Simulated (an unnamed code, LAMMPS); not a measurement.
## A frame of amorphous polyacrylonitrile (as short chains C14N4H18) from 360 K (108 atoms): where an added charge goes

Does an extra electron or hole in a frame of amorphous polyacrylonitrile (as short chains C14N4H18) from 360 K (108 atoms) stay spread out, or do the atoms trap it?

Calculated with the unnamed code; Kohn-Sham DFT, PBE+D4, PAW (set soft_2), plane waves.

### Step 1. The structure

The cell holds 108 atoms: 42 C, 12 N and 54 H. Cell: a = 10.346 Å, b = 10.346 Å, c = 10.346 Å, α = 90.0°, β = 90.0°, γ = 90.0°. 3 polyacrylonitrile chains of 4 units with methyl end groups placed at random, at 1.09 g/cm³; overlaps pushed apart, then 20 ps at 800 K with MMFF94 bonds, angles, torsions, charges and radii (Halgren, J. Comput. Chem. 17, 490 (1996)) in harmonic and 12-6 forms. Snapshot after 30 ps at 360 K and fixed volume.

What the set-up can't give: The network of contacts between molecules at the start is that of the classical potential that made the cell, and needn't be the one that DFT or experiment would give. Only the Γ point is sampled, in a cell whose shortest periodic width is 10 Å.

### Step 2. Single point at the start

A single point comes first, to see the forces before anything moves.

The input, input.yaml:

```yaml
crystal:
  lattice:
    - [10.34621, 0.0, 0.0]
    - [0.0, 10.34621, 0.0]
    - [0.0, 0.0, 10.34621]
  atoms:
    - { symbol: C, position: [0.69826, 0.22116, 0.12646] }
    - { symbol: C, position: [0.71148, 0.09335, 0.05172] }
    - { symbol: C, position: [0.631, 0.99075, 0.11454] }
    - { symbol: C, position: [0.68204, 0.94699, 0.24409] }
    - { symbol: "N", position: [0.71525, 0.90462, 0.34277] }
    - { symbol: C, position: [0.63112, 0.87759, 0.02337] }
    - { symbol: C, position: [0.54432, 0.76479, 0.07221] }
    - { symbol: C, position: [0.48396, 0.70927, 0.95538] }
    - { symbol: "N", position: [0.43111, 0.66829, 0.86436] }
    - { symbol: C, position: [0.6281, 0.6593, 0.1367] }
    - { symbol: C, position: [0.55697, 0.56731, 0.2257] }
    - { symbol: C, position: [0.45931, 0.62513, 0.31003] }
    - { symbol: "N", position: [0.40193, 0.68276, 0.3893] }
    - { symbol: C, position: [0.6638, 0.50834, 0.31084] }
    - { symbol: C, position: [0.75141, 0.58933, 0.4045] }
    - { symbol: C, position: [0.85603, 0.51776, 0.46363] }
    - { symbol: "N", position: [0.94116, 0.4537, 0.50561] }
    - { symbol: C, position: [0.6803, 0.6455, 0.52548] }
    - { symbol: H, position: [0.59647, 0.24725, 0.11383] }
    - { symbol: H, position: [0.72574, 0.2152, 0.22869] }
    - { symbol: H, position: [0.76758, 0.28968, 0.08458] }
    - { symbol: H, position: [0.68239, 0.12114, 0.95073] }
    - { symbol: H, position: [0.81251, 0.06924, 0.05281] }
    - { symbol: H, position: [0.53311, 0.02587, 0.13158] }
    - { symbol: H, position: [0.59438, 0.91877, 0.93078] }
    - { symbol: H, position: [0.72712, 0.84856, 0.99168] }
    - { symbol: H, position: [0.47253, 0.80056, 0.13648] }
    - { symbol: H, position: [0.68432, 0.60136, 0.06819] }
    - { symbol: H, position: [0.70123, 0.71476, 0.1839] }
    - { symbol: H, position: [0.51278, 0.48212, 0.17258] }
    - { symbol: H, position: [0.71998, 0.4557, 0.24691] }
    - { symbol: H, position: [0.61589, 0.43423, 0.37054] }
    - { symbol: H, position: [0.79691, 0.67001, 0.35423] }
    - { symbol: H, position: [0.75951, 0.67049, 0.59138] }
    - { symbol: H, position: [0.61121, 0.57593, 0.57974] }
    - { symbol: H, position: [0.6275, 0.73333, 0.50477] }
    - { symbol: C, position: [0.07964, 0.67999, 0.23455] }
    - { symbol: C, position: [0.01974, 0.79868, 0.16948] }
    - { symbol: C, position: [0.10356, 0.8691, 0.06478] }
    - { symbol: C, position: [0.20865, 0.93052, 0.12912] }
    - { symbol: "N", position: [0.29158, 0.98207, 0.18303] }
    - { symbol: C, position: [0.14673, 0.77142, 0.9631] }
    - { symbol: C, position: [0.03303, 0.68506, 0.92392] }
    - { symbol: C, position: [0.94663, 0.76156, 0.85046] }
    - { symbol: "N", position: [0.88655, 0.83332, 0.79296] }
    - { symbol: C, position: [0.09341, 0.57498, 0.85078] }
    - { symbol: C, position: [0.01383, 0.45325, 0.85612] }
    - { symbol: C, position: [0.8846, 0.47774, 0.81397] }
    - { symbol: "N", position: [0.7802, 0.51441, 0.80608] }
    - { symbol: C, position: [0.02465, 0.38591, 0.99368] }
    - { symbol: C, position: [0.15016, 0.32246, 0.03106] }
    - { symbol: C, position: [0.17215, 0.19519, 0.9573] }
    - { symbol: "N", position: [0.18519, 0.10699, 0.88996] }
    - { symbol: C, position: [0.27991, 0.39447, 0.04631] }
    - { symbol: H, position: [0.10963, 0.59968, 0.16646] }
    - { symbol: H, position: [0.0106, 0.63677, 0.30329] }
    - { symbol: H, position: [0.15896, 0.7077, 0.29319] }
    - { symbol: H, position: [0.99384, 0.87212, 0.2348] }
    - { symbol: H, position: [0.91765, 0.76783, 0.13728] }
    - { symbol: H, position: [0.04812, 0.94395, 0.00962] }
    - { symbol: H, position: [0.23196, 0.71545, 0.00292] }
    - { symbol: H, position: [0.19524, 0.81746, 0.87538] }
    - { symbol: H, position: [0.97404, 0.64181, 0.00104] }
    - { symbol: H, position: [0.19642, 0.55803, 0.87646] }
    - { symbol: H, position: [0.11552, 0.60164, 0.74866] }
    - { symbol: H, position: [0.0602, 0.37486, 0.79569] }
    - { symbol: H, position: [0.95595, 0.30931, 0.00409] }
    - { symbol: H, position: [0.99234, 0.45877, 0.06087] }
    - { symbol: H, position: [0.12996, 0.2945, 0.12994] }
    - { symbol: H, position: [0.26704, 0.48266, 0.09276] }
    - { symbol: H, position: [0.33357, 0.34773, 0.11833] }
    - { symbol: H, position: [0.33228, 0.40507, 0.95413] }
    - { symbol: C, position: [0.19452, 0.89233, 0.58395] }
    - { symbol: C, position: [0.08721, 0.95692, 0.49432] }
    - { symbol: C, position: [0.11447, 0.08729, 0.44846] }
    - { symbol: C, position: [0.02756, 0.11875, 0.33893] }
    - { symbol: "N", position: [0.96639, 0.14504, 0.24739] }
    - { symbol: C, position: [0.10777, 0.1806, 0.5647] }
    [... 24 atom lines left out ...]
    - { symbol: H, position: [0.55556, 0.17839, 0.44693] }
    - { symbol: H, position: [0.66615, 0.29375, 0.52481] }
    - { symbol: H, position: [0.70795, 0.04497, 0.52393] }
    - { symbol: H, position: [0.50973, 0.04213, 0.73517] }
    - { symbol: H, position: [0.51322, 0.95422, 0.59605] }
    - { symbol: H, position: [0.64297, 0.93364, 0.72524] }
kpoints:
  mp_grid: { grid: [1, 1, 1] }
hamiltonian:
  xc: pbe
  dispersion: d4
scf:
  occupations: { method: fermi_dirac, width: 0.025 }
output:
  forces: true
```

On the command line:

```bash
dft run input.yaml --threads 4 --pin off --max-ram 8192MiB --backend cpu --events-out ev --progress --plain --runs-dir out
```

Numbers of over 12 decimals in the logs are rounded to 6 here.

Output:

```text
[...]
Pseudopotentials: kind: paw
Pseudopotential: C, paw, valence charge 4, recommended cutoff 420 eV (normal), C.paw
Pseudopotential: N, paw, valence charge 5, recommended cutoff 420 eV (normal), N.paw
Pseudopotential: H, paw, valence charge 1, recommended cutoff 420 eV (normal), H.paw
[... 5 lines on functional and potentials left out ...]
Crystal: 108 atoms, lattice volume = 1107.500 Å³
Basis set: ecut = 420 eV, 21631 PW (Γ), exchange–correlation on 144×144×144 points (8 copies of the dense FFT grid, shifted against one another)
Bands: 249, of which v1, the nominal top of the filled ones, is band 141 counted from 1 (140 counted from 0)
Symmetry: 1 space group operations
Space group: P1 (ITA 1), of the structure as read, at distance tolerance 1.0e-4 Å
k-points: 1
[... 7 lines on functional and potentials left out ...]
Initial density: superposition of atomic densities (neutral atoms: chi_scale 0, normalization atom), corrected by the library's trained network
Initial wavefunctions: pseudopotential atomic-orbital guess
[...]
SCF iter   1: F=—  HF=-16005.797874 eV  |F-HF|=—  |Δ(HF+E_count)|=         —  Δρ=4.76e-3  dr2=3.29e-1  ethr=1.77e-3  ⟨swp⟩=6.0  Hψ=1154  notcnv=0  defer=27
preconditioner: auto → Resta (q_TF=auto, 2.172 Å⁻¹)  ε∞=2.5  [insulator: Δε(μ)=6.017 eV  Ē_g=15.074 eV  σ=0.025 eV  W_gap=1.00  n_scr=178 (ndim 8)  ℏωp=18.7 eV  f_vac=0.180  D(μ)=0.00/eV (n_scr^D=0)  ε∞_Penn≈2.5]
SCF iter   2: F=—  HF=-16005.791030 eV  |F-HF|=—  |Δ(HF+E_count)|=   6.84e-3  Δρ=2.51e-3  dr2=7.74e-2  ethr=1.17e-4  ⟨swp⟩=2.0  Hψ=429  notcnv=0  defer=102
SCF iter   3: F=—  HF=-16005.795296 eV  |F-HF|=—  |Δ(HF+E_count)|=   4.27e-3  Δρ=1.40e-3  dr2=2.59e-2  ethr=2.75e-5  ⟨swp⟩=2.0  Hψ=291  notcnv=0  defer=16
automatic band count: iteration 3 solves 163 bands in place of 249: the levels show a gap, and the empty bands left out lie too high to hold charge; the band table lists the bands solved (type scf.n_extra_bands for more)
SCF iter   4: F=—  HF=-16005.798255 eV  |F-HF|=—  |Δ(HF+E_count)|=   2.96e-3  Δρ=4.00e-4  dr2=2.42e-3  ethr=9.19e-6  ⟨swp⟩=2.0  Hψ=289  notcnv=0  defer=16
SCF iter   5: F=—  HF=-16005.798824 eV  |F-HF|=—  |Δ(HF+E_count)|=   5.69e-4  Δρ=1.94e-4  dr2=5.28e-4  ethr=8.59e-7  ⟨swp⟩=2.0  Hψ=282  notcnv=0  defer=16
[...]
SCF iter   9: F=—  HF=-16005.799934 eV  |F-HF|=—  |Δ(HF+E_count)|=   6.82e-8  Δρ=6.96e-6  dr2=6.20e-7  ethr=8.16e-10  ⟨swp⟩=2.0  Hψ=288  notcnv=0  defer=16
SCF iter  10: F=-16005.799934 eV  HF=-16005.799934 eV  |F-HF|=2.63e-9  |Δ(HF+E_count)|=   3.19e-8  Δρ=1.60e-6  dr2=3.56e-8  ethr=3.55e-11  ⟨swp⟩=3.0  Hψ=599  notcnv=0
SCF 1 converged in 10 iterations: F = -16005.799934 eV  dr2 = 3.56e-8
[...]
SCF converged after 10 iterations
Free energy (F): -16005.799934 eV
Harris-Foulkes:  -16005.799934 eV  (|F-HF|=2.63e-9)
Internal energy: -16005.799934 eV  (E = F + TS)
E sigma→0 (E₀):  -16005.799934 eV
Fermi energy:    1.232612 eV
--- Per-component energies (eV) ---
[...]
Σ components = -16005.799934   (vs F -16005.799934, Δ=0.00e0)
--- Forces (eV/Å), atoms counted from 1 ---
  atom   1  C      0.23957379    -0.26818874    -0.24153000
  atom   2  C      0.15409346     2.31903875     0.40888416
  atom   3  C      0.95838097    -0.73607482     0.70904411
  atom   4  C     -0.47203104     0.59331268    -0.84595931
[...]
atom 108  H     -1.18697632     0.32849651    -0.98673212
  max |Σ_I F_I| component: 6.75e-5 eV/Å
```

It took 9.1 s on 4 threads of AMD EPYC 7R43, shared host; peak memory 1.2 GiB; 29 s of CPU time.

The column dr2 measures how far the density is from self-consistency, as an energy; F and HF (Harris–Foulkes) agree once it is small.

The r.m.s. force at the start is 0.96 eV/Å.

### Step 3. Relaxation

The atoms are relaxed in the fixed cell, aiming at the force tolerance of the input.

The input, input.yaml:

```yaml
crystal:
  lattice:
    - [10.34621, 0.0, 0.0]
    - [0.0, 10.34621, 0.0]
    - [0.0, 0.0, 10.34621]
  atoms:
    [... the 108 atom lines of step 2 ...]
kpoints:
  mp_grid: { grid: [1, 1, 1] }
hamiltonian:
  xc: pbe
  dispersion: d4
scf:
  occupations: { method: fermi_dirac, width: 0.025 }
output:
  forces: true
relax:
  f_tol: 0.05
  max_steps: 120
```

Output:

```text
[...]
Crystal: 108 atoms, lattice volume = 1107.500 Å³
Basis set: ecut = 420 eV, 21631 PW (Γ), exchange–correlation on 144×144×144 points (8 copies of the dense FFT grid, shifted against one another)
Bands: 249, of which v1, the nominal top of the filled ones, is band 141 counted from 1 (140 counted from 0)
Symmetry: 1 space group operations
[...]
k-points: 1
[...]
SCF iter   1: F=—  HF=-16005.797874 eV  |F-HF|=—  |Δ(HF+E_count)|=         —  Δρ=4.76e-3  dr2=3.29e-1  ethr=1.77e-3  ⟨swp⟩=6.0  Hψ=1154  notcnv=0  defer=27
[...]
SCF iter   6: F=—  HF=-16005.799951 eV  |F-HF|=—  |Δ(HF+E_count)|=   8.21e-5  Δρ=1.39e-4  dr2=2.77e-4  ethr=1.83e-7  ⟨swp⟩=2.0  Hψ=288  notcnv=0  defer=102
SCF iter   7: F=-16005.799933 eV  HF=-16005.799930 eV  |F-HF|=2.94e-6  |Δ(HF+E_count)|=   2.14e-5  Δρ=2.49e-5  dr2=7.65e-6  ethr=2.22e-8  ⟨swp⟩=2.0  Hψ=676  notcnv=0
SCF 1 converged in 7 iterations: F = -16005.799933 eV  dr2 = 7.65e-6
[...]
relax step   1: F+E_penalty+E_count = -16005.79993298 eV  Δ(F+E_penalty+E_count) = +0.000e0 eV  max|allowed force component| = 4.555e0 eV/Å  Δτ_max = 0.0000 Å  (7 SCF iters, dr2 threshold 6.25e-5 eV, accepted)
[...]
relax step   2: F+E_penalty+E_count = -16009.74944184 eV  Δ(F+E_penalty+E_count) = -3.950e0 eV  max|allowed force component| = 1.123e0 eV/Å  Δτ_max = 0.1918 Å  (7 SCF iters, dr2 threshold 1.00e-4 eV, accepted)
[...]
relax step   3: F+E_penalty+E_count = -16010.31687237 eV  Δ(F+E_penalty+E_count) = -5.674e-1 eV  max|allowed force component| = 9.520e-1 eV/Å  Δτ_max = 0.1945 Å  (7 SCF iters, dr2 threshold 7.89e-5 eV, accepted)
relax step   4: F+E_penalty+E_count = -16010.50200513 eV  Δ(F+E_penalty+E_count) = -1.851e-1 eV  max|allowed force component| = 5.925e-1 eV/Å  Δτ_max = 0.1627 Å  (7 SCF iters, dr2 threshold 5.66e-5 eV, accepted)
relax step   5: F+E_penalty+E_count = -16010.60575417 eV  Δ(F+E_penalty+E_count) = -1.037e-1 eV  max|allowed force component| = 6.920e-1 eV/Å  Δτ_max = 0.1812 Å  (7 SCF iters, dr2 threshold 1.00e-4 eV, accepted)
relax step   6: F+E_penalty+E_count = -16010.65086807 eV  Δ(F+E_penalty+E_count) = -4.511e-2 eV  max|allowed force component| = 9.694e-1 eV/Å  Δτ_max = 0.1809 Å  (7 SCF iters, dr2 threshold 1.00e-4 eV, accepted)
relax step   7: F+E_penalty+E_count = -16010.68974975 eV  Δ(F+E_penalty+E_count) = -3.888e-2 eV  max|allowed force component| = 7.519e-1 eV/Å  Δτ_max = 0.1079 Å  (6 SCF iters, dr2 threshold 1.00e-4 eV, accepted)
relax step   8: F+E_penalty+E_count = -16010.71290087 eV  Δ(F+E_penalty+E_count) = -2.315e-2 eV  max|allowed force component| = 1.074e-1 eV/Å  Δτ_max = 0.1129 Å  (5 SCF iters, dr2 threshold 1.00e-4 eV, accepted)
relax step   9: F+E_penalty+E_count = -16010.72512376 eV  Δ(F+E_penalty+E_count) = -1.222e-2 eV  max|allowed force component| = 1.881e-1 eV/Å  Δτ_max = 0.1217 Å  (9 SCF iters, accepted)
relax step  10: F+E_penalty+E_count = -16010.73462945 eV  Δ(F+E_penalty+E_count) = -9.506e-3 eV  max|allowed force component| = 2.011e-1 eV/Å  Δτ_max = 0.1952 Å  (10 SCF iters, accepted)
relax step  11: F+E_penalty+E_count = -16010.74034610 eV  Δ(F+E_penalty+E_count) = -5.717e-3 eV  max|allowed force component| = 1.295e-1 eV/Å  Δτ_max = 0.0652 Å  (5 SCF iters, dr2 threshold 4.05e-5 eV, accepted)
relax step  12: F+E_penalty+E_count = -16010.74903253 eV  Δ(F+E_penalty+E_count) = -8.686e-3 eV  max|allowed force component| = 1.583e-1 eV/Å  Δτ_max = 0.1128 Å  (7 SCF iters, dr2 threshold 6.96e-6 eV, accepted)
relax step  13: F+E_penalty+E_count = -16010.75267404 eV  Δ(F+E_penalty+E_count) = -3.642e-3 eV  max|allowed force component| = 1.625e-1 eV/Å  Δτ_max = 0.1419 Å  (7 SCF iters, dr2 threshold 1.04e-5 eV, accepted)
relax step  14: F+E_penalty+E_count = -16010.75412734 eV  Δ(F+E_penalty+E_count) = -1.453e-3 eV  max|allowed force component| = 1.155e-1 eV/Å  Δτ_max = 0.0433 Å  (5 SCF iters, dr2 threshold 2.64e-5 eV, accepted)
relax step  15: F+E_penalty+E_count = -16010.75521892 eV  Δ(F+E_penalty+E_count) = -1.092e-3 eV  max|allowed force component| = 5.634e-2 eV/Å  Δτ_max = 0.0295 Å  (5 SCF iters, dr2 threshold 6.74e-6 eV, accepted)
[...]
relax step  16: F+E_penalty+E_count = -16010.75594583 eV  Δ(F+E_penalty+E_count) = -7.269e-4 eV  max|allowed force component| = 3.724e-2 eV/Å  Δτ_max = 0.0204 Å  (8 SCF iters, accepted)
SCF converged after 8 iterations
Free energy (F): -16010.755946 eV
[...]
Internal energy: -16010.755946 eV  (E = F + TS)
E sigma→0 (E₀):  -16010.755946 eV
Fermi energy:    1.258125 eV
[...]
Σ components = -16010.755946   (vs F -16010.755946, Δ=0.00e0)
--- Forces (eV/Å), atoms counted from 1 ---
  atom   1  C      0.00252406    -0.00852850    -0.00582971
  atom   2  C      0.00361818     0.00993194    -0.00268955
  atom   3  C     -0.00119067    -0.00692151     0.01507703
  atom   4  C     -0.00380563     0.01129702    -0.01746807
[...]
atom 108  H     -0.00125675     0.00153543    -0.00159483
  max |Σ_I F_I| component: 3.33e-5 eV/Å
--- Relaxed structure (16 steps of the walk, 16 accepted, 0 SCFs on fresh bases) ---
  F+E_penalty+E_count = -16010.75594583 eV   max|allowed force component| = 3.724e-2 eV/Å
  atoms:
    - { symbol: C, position: [0.663634, 0.239138, 0.152693] }
    - { symbol: C, position: [0.677415, 0.121744, 0.065099] }
    - { symbol: C, position: [0.622219, 0.995929, 0.123113] }
    - { symbol: C, position: [0.691423, 0.958541, 0.240124] }
[...]
- { symbol: H, position: [0.644579, 0.889079, 0.713525] }
```

It took 93 s on 4 threads; peak memory 1.2 GiB.

The relaxation converged after 16 steps, 4.96 eV below its start, with a largest force component of 0.037 eV/Å.

[end of part 1 of 4]

[Logs are printed without paths, hosts, clocks, repeated set-up lines and the standing remarks that a program may print on its own settings, such as how far it seeks lower states.]

[Hosts, paths, dates, database ids (printed as entryN), source tags and the programs' standing remarks are cut or masked in the printed files.]

[The MMFF94 radii named for the starting cell were scaled by 0.96; in molecules described by MMFF94, hydrogen bound to N, O or S took a small fixed 12-6 site in their place.]
